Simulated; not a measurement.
**Optical response of a layer of VBrClO (model structure)**

A sheet has no bulk dielectric constant, so the results for VBrClO (model structure) are given per area. The cell was made here by substitution or stacking, whether or not such a phase is known.

Method: DFT, PBE+U, plane-wave PAW, default files, scalar-relativistic, independent-particle optical response without local fields.

This is a report of a sequence of runs, with most program output left out.

## (1) Starting point

The cell holds 4 atoms: 1 Br, 1 V, 1 Cl and 1 O. Its edges and angles: a = 3.653 Å, b = 3.782 Å, c = 30.714 Å, α = 90.0°, β = 90.0°, γ = 90.0°. The Cl of the upper face replaced by Br in a single layer of VCl2O. Vacuum lies along c. The height across the vacuum is the one that the program set for its solve, not the one typed.

## (2) Relaxation

Spectra hang on bond lengths, so the cell is first brought to its minimum.

This step: DFT, PBE+U, plane-wave PAW, default files, scalar-relativistic, relaxation.

input.yaml

```yaml
crystal:
  lattice:
    - [3.65261563, 0.0, 0.0]
    - [0.0, 3.78164698, 0.0]
    - [0.0, 0.0, 19.32939532]
  atoms:
    - { symbol: Br, position: [0.0, 0.0, 0.5894209] }
    - { symbol: V, position: [0.5, 0.0, 0.5], spin: 2.0 }
    - { symbol: Cl, position: [0.0, 0.0, 0.4105791] }
    - { symbol: O, position: [0.5, 0.5, 0.5] }
  periodic: [true, true, false]
magnetization:
  spin_polarized: true
kpoints:
  mp_grid: { grid: [7, 7, 1] }
scf:
  occupations: { method: fermi_dirac, width: 0.05 }
hamiltonian:
  xc: pbe
  pseudopotentials: { kind: paw }
  hubbard: [{ species: V, l: d, u_eff: 3.25 }]
output:
  forces: true
  stress: true
relax:
  f_tol: 0.02
  max_steps: 50
  cell: {}
```

On the command line:

```sh
$ dft run input.yaml --threads 4 --pin off --max-ram 8192MiB --backend cpu --events-out ev --progress --plain --runs-dir out
```

It took 31 s on 4 threads of AMD EPYC 9R45, shared host; peak memory 1.1 GiB.

With the open boundary the program solves in a cell lengthened to 30.7 Å along the normal; volumes below are of that cell.

The steps of the relaxation:

```csv
step,energy less that of the first step (eV),largest force component (eV/Å),volume (Å³)
1,0.0000,1.2117,424.25
2,-0.2014,0.0519,412.64
3,-0.2373,0.0416,400.16
4,-0.2393,0.0134,402.81
5,-0.2394,0.0060,402.71
6*,-0.2365,0.0061,402.71
7,-0.2366,0.0017,402.38
8*,-0.2366,0.0016,402.38
8*,-0.2366,0.0016,402.38
```

Relaxation steps marked * repeat the geometry before them on a plane-wave basis chosen anew for their cell, so energy and pressure can jump there.

The run keeps the 4 symmetry operations that it works with, so distortions that break them were not tested.

| cell as run | before | after | change |
| --- | --- | --- | --- |
| a (Å) | 3.653 | 3.625 | -0.7 % |
| b (Å) | 3.782 | 3.614 | -4.4 % |

The atoms that moved most (Å, along periodic axes as changes of fractional coordinates times the final cell, across vacuum about the mean position):

```
atom     dx     dy      dz  length
 Cl3  0.000  0.000   0.053   0.053
  V2  0.000  0.000  -0.053   0.053
  O4  0.000  0.000  -0.049   0.049
 Br1  0.000  0.000   0.048   0.048
```

The relaxation ends with a largest force component of 0.0016 eV/Å.

## (3) Ground state and bands

First the ground state: is it a metal or has it a gap?

This step: DFT, PBE+U, plane-wave PAW, default files, scalar-relativistic, ground state.

input.yaml

```yaml
crystal:
  lattice:
    - [3.6252471776, 0.0, 0.0]
    - [0.0, 3.6138056421, 0.0]
    - [0.0, 0.0, 30.7138077039]
  atoms:
    - { symbol: Br, position: [0.0, 0.0, 0.3725218536] }
    - { symbol: V, position: [0.5, 0.0, 0.3129387232], spin: 2.0 }
    - { symbol: Cl, position: [0.0, 0.0, 0.2601322318] }
    - { symbol: O, position: [0.5, 0.5, 0.3130850802] }
  periodic: [true, true, false]
magnetization:
  spin_polarized: true
kpoints:
  mp_grid: { grid: [7, 7, 1] }
  band_path:
    path:
      - [0.0, 0.0, 0.0]
      - [-0.5, 0.0, 0.0]
      - [-0.5, -0.5, 0.0]
      - [0.0, -0.5, 0.0]
      - [0.0, 0.0, 0.0]
      - [-0.5, -0.5, 0.0]
    npoints: 12
scf:
  occupations: { method: fermi_dirac, width: 0.05 }
  n_extra_bands: 9
hamiltonian:
  xc: pbe
  pseudopotentials: { kind: paw }
  hubbard: [{ species: V, l: d, u_eff: 3.25 }]
output:
  forces: true
  stress: true
  populations: true
  write_bands: true
  write_density: true
  write_potential: true
  elf: true
  volumetric_format: npy
```

Run time: 11 s. Hardware: 4 threads; peak memory 1.3 GiB; 42 s of CPU time.

Numbers from this step:

```
free energy            : -7343.2563 eV
Fermi energy           : -6.647 eV
gap by band count      : 0.6417 eV
magnetization          : 1.000 μB
absolute magnetization : 1.575 μB
site moments           : -0.05932, 0.8838, -0.03361, -0.1411 μB
electrons              : 33
symmetry operations    : 4
gap on the path        : 0.5281 eV
```

There is a gap, 0.53 eV on the path, so no carriers' term is needed.

Both spins together. The electronic bands at the labelled points (eV, zero at the Fermi level; v1 is the highest filled band, c1 the lowest empty one):

```
  point     v4     v3     v2     v1    c1    c2    c3    c4
      Γ  -0.86  -0.73  -0.43  -0.41  0.32  1.03  1.55  1.99
halfway  -0.98  -0.85  -0.67  -0.49  0.67  0.79  1.73  1.75
      X  -1.25  -1.17  -0.32  -0.31  0.21  1.02  1.43  1.90
halfway  -1.41  -1.35  -0.73  -0.62  1.65  1.69  2.49  2.59
      S  -2.04  -1.78  -1.24  -1.18  2.54  2.61  2.69  3.10
halfway  -1.64  -1.64  -1.59  -1.20  2.22  2.66  2.68  2.76
      Y  -1.33  -1.28  -1.26  -1.25  2.54  2.65  2.67  2.72
halfway  -1.21  -1.18  -0.83  -0.72  1.67  1.72  2.50  2.56
      Γ  -0.86  -0.73  -0.43  -0.41  0.32  1.03  1.55  1.99
halfway  -1.21  -0.97  -0.93  -0.82  1.66  1.70  2.16  2.58
      S  -2.04  -1.78  -1.24  -1.18  2.54  2.61  2.69  3.10
```

Spin density in the ca plane at fractional y = 0.000, with atoms of Br and V and Cl within 0.2 Å of it.

Ten even steps from '0' (0.0 e/Å³) to '9' (1.4 e/Å³), each cell a mean:
```
00000000000000000000000000000000000000000000
00000000000000000000000000000000000000000000
00000000000000000002300000000000000000000000
00000000000000000126831000000000000000000000
00000000000000000158962000000000000000000000
00000000000000000004610000000000000000000000
00000000000000000001200000000000000000000000
00000000000000000000000000000000000000000000
00000000000000000000000000000000000000000000
```
Atoms in or near the plane, at fractional coordinates: Br at (0.37, 0.00), V at (0.31, 0.50), Cl at (0.26, 0.00).

ELF in the ca plane at fractional y = 0.000, with atoms of Br and V and Cl within 0.2 Å of it. It is the smooth field of the valence electrons, not physical close to the nuclei.

Ten even steps from '0' (0.00) to '9' (0.88), each cell a mean:
```
00000000000025899669841488304997410000000000
00000000000013689999621269989985310000000000
00000000000001357775246326888752100000000000
00000000000000011222588742332110000000000000
00000000000000000012687851110000000000000000
00000000000000124542368523565421000000000000
00000000000012578997324248999874200000000000
00000000000024799889731379747986310000000000
00000000000025899458841487102997410000000000
```
Atoms in or near the plane, at fractional coordinates: Br at (0.37, 0.00), V at (0.31, 0.50), Cl at (0.26, 0.00).

## (4) Spectrum

With the density converged, the vertical transitions are summed over the zone.

This step: DFT, PBE+U, plane-wave PAW, default files, scalar-relativistic, independent-particle optical response without local fields.

input.yaml, the sections that differ from step 3:

```yaml
kpoints:
  mp_grid: { grid: [7, 7, 1] }
scf:
  occupations: { method: gaussian, width: 0.02 }
output:
  optics:
    e_range: [0, 10]
    de: 0.05
    sigma: 0.05
    nscf_kmesh: { grid: [14, 14, 1] }
    bands: { spectra_wanted_up_to: 10 }
# crystal, magnetization, hamiltonian: as in step 3
```

It took 63 s on 4 threads; peak memory 3.6 GiB; 4.1 min of CPU time.

This step gave:

* site moments: -0.05933, 0.8837, -0.03361, -0.1410 μB
* static polarisability along x: 3.548 Å
* onset (0.5 % absorbance, or the direct gap if higher): 0.5459 eV
* strongest absorbance peak: 3.910 eV
* peak absorbance: 15.08 %
* least direct gap on the mesh: 0.5337 eV
* bands summed: 43
* spectra valid up to: 13.37 eV
* program's estimate of the k-sum error in Im epsilon: 0.24 %
* electrons in the f-sum: 17.39

The absorbance of the free sheet has structure finer than the step of the table below, so its rows give means over 0.5 eV, whole bins alone (the curve runs from 0 to 10 eV). Peaks (eV: height): E ∥ x 3.90: 15.0, 4.40: 13.0, 5.50: 9.45, 6.05: 8.58, 8.80: 5.82; E ∥ y 1.50: 11.1, 3.00: 10.4, 4.85: 5.75, 5.20: 9.29, 6.30: 7.73, 9.85: 7.49.

Absorbance of the free sheet against photon energy; means over each step:

```csv
photon energy (eV),E ∥ x (%),E ∥ y (%)
0.5,0.333,0.0327
1.0,0.905,2.16
1.5,0.614,8.70
2.0,1.14,4.96
2.5,0.920,4.55
3.0,2.89,8.37
3.5,5.28,4.71
4.0,11.3,2.76
4.5,9.73,2.63
5.0,5.28,5.73
5.5,8.02,6.26
6.0,6.79,5.07
6.5,4.82,5.38
7.0,4.24,2.84
7.5,3.07,2.49
8.0,1.66,2.21
8.5,3.15,2.83
9.0,4.39,3.26
9.5,5.51,5.36
```

The Im polarisability per area has structure finer than the step of the table below, so its rows give means over 0.25 eV, whole bins alone (the curve runs from 0 to 10 eV). Peaks (eV: height): E ∥ x 0.800: 2.22, 3.900: 7.19, 4.400: 5.34, 5.500: 2.99; E ∥ y 1.500: 13.1, 2.850: 6.23, 5.200: 3.10.

Table of Im polarisability per area by photon energy; means over each step:

```csv
photon energy (eV),E ∥ x (Å),E ∥ y (Å)
0.25,9.5e-6,0
0.50,0.763,0.0227
0.75,1.94,0.503
1.00,1.45,3.04
1.25,0.777,7.83
1.50,0.643,11.7
1.75,0.824,6.44
2.00,0.924,4.16
2.25,0.725,2.88
2.50,0.491,2.94
2.75,0.939,4.32
3.00,1.49,5.41
3.25,2.27,2.97
3.50,2.26,2.22
3.75,4.01,1.55
4.00,5.91,1.05
4.25,3.71,1.07
4.50,4.24,0.901
4.75,2.33,1.36
5.00,1.67,1.58
5.25,2.10,2.38
5.50,2.70,1.90
5.75,2.03,1.63
6.00,2.06,1.29
6.25,1.64,1.73
6.50,1.11,1.33
6.75,1.22,0.888
7.00,1.04,0.646
7.25,0.642,0.527
7.50,0.729,0.549
7.75,0.476,0.485
8.00,0.351,0.415
8.25,0.251,0.489
8.50,0.583,0.541
8.75,1.03,0.563
9.00,0.776,0.575
9.25,0.661,0.690
9.50,0.978,0.954
9.75,1.28,1.16
```

The Re polarisability per area by photon energy:

```
photon energy (eV)  E ∥ x (Å)  E ∥ y (Å)
               0.0       3.55       6.28
               0.5       4.96       6.99
               1.0       2.30       11.0
               1.5       2.64       2.56
               2.0       2.77     -0.487
               2.5       3.11       1.44
               3.0       3.71     -0.681
               3.5       3.61      -1.32
               4.0      0.789     -0.104
               4.5     -0.774      0.351
               5.0      0.334      0.966
               5.5     -0.124      0.327
               6.0     0.0227    -0.0274
               6.5     -0.424     -0.522
               7.0     -0.536     -0.181
               7.5     0.0758      0.201
               8.0      0.287      0.467
               8.5       1.19      0.717
               9.0      0.491      0.957
               9.5       1.16       1.27
              10.0       1.11       1.24
```

## (5) Results

```
gap on the path                                       : 0.528 eV
static polarisability along x                         : 3.55 Å
onset (0.5 % absorbance, or the direct gap if higher) : 0.546 eV
strongest absorbance peak                             : 3.91 eV
peak absorbance                                       : 15.1 %
```

What this shows: At this level (PBE+U, independent particles) the VBrClO sheet has a static in-plane polarisability of 3.55 Å and absorbs 1.1 % of green light at normal incidence (E ∥ x). In the base run the highest peak of the absorbance is 15.1 % of normally incident light, at 3.91 eV (E ∥ x, up to 10 eV). Excitons and phonon-assisted transitions are missing, and so are local fields. In the base run ε includes the program's bounded estimate of what the bands above those summed add. The magnetic state comes from one start and need not be the lowest. In the base run the cell is 30.7 Å high, and the in-plane polarisability is (ε − 1) times that height over 4π; a run in another cell uses its own height.

[Logs are printed without paths, hosts, clocks, repeated set-up lines and the standing remarks that a program may print on its own settings, such as how far it seeks lower states.]

[Hosts, paths, dates, database ids (printed as entryN), source tags and the programs' standing remarks are cut or masked in the printed files.]
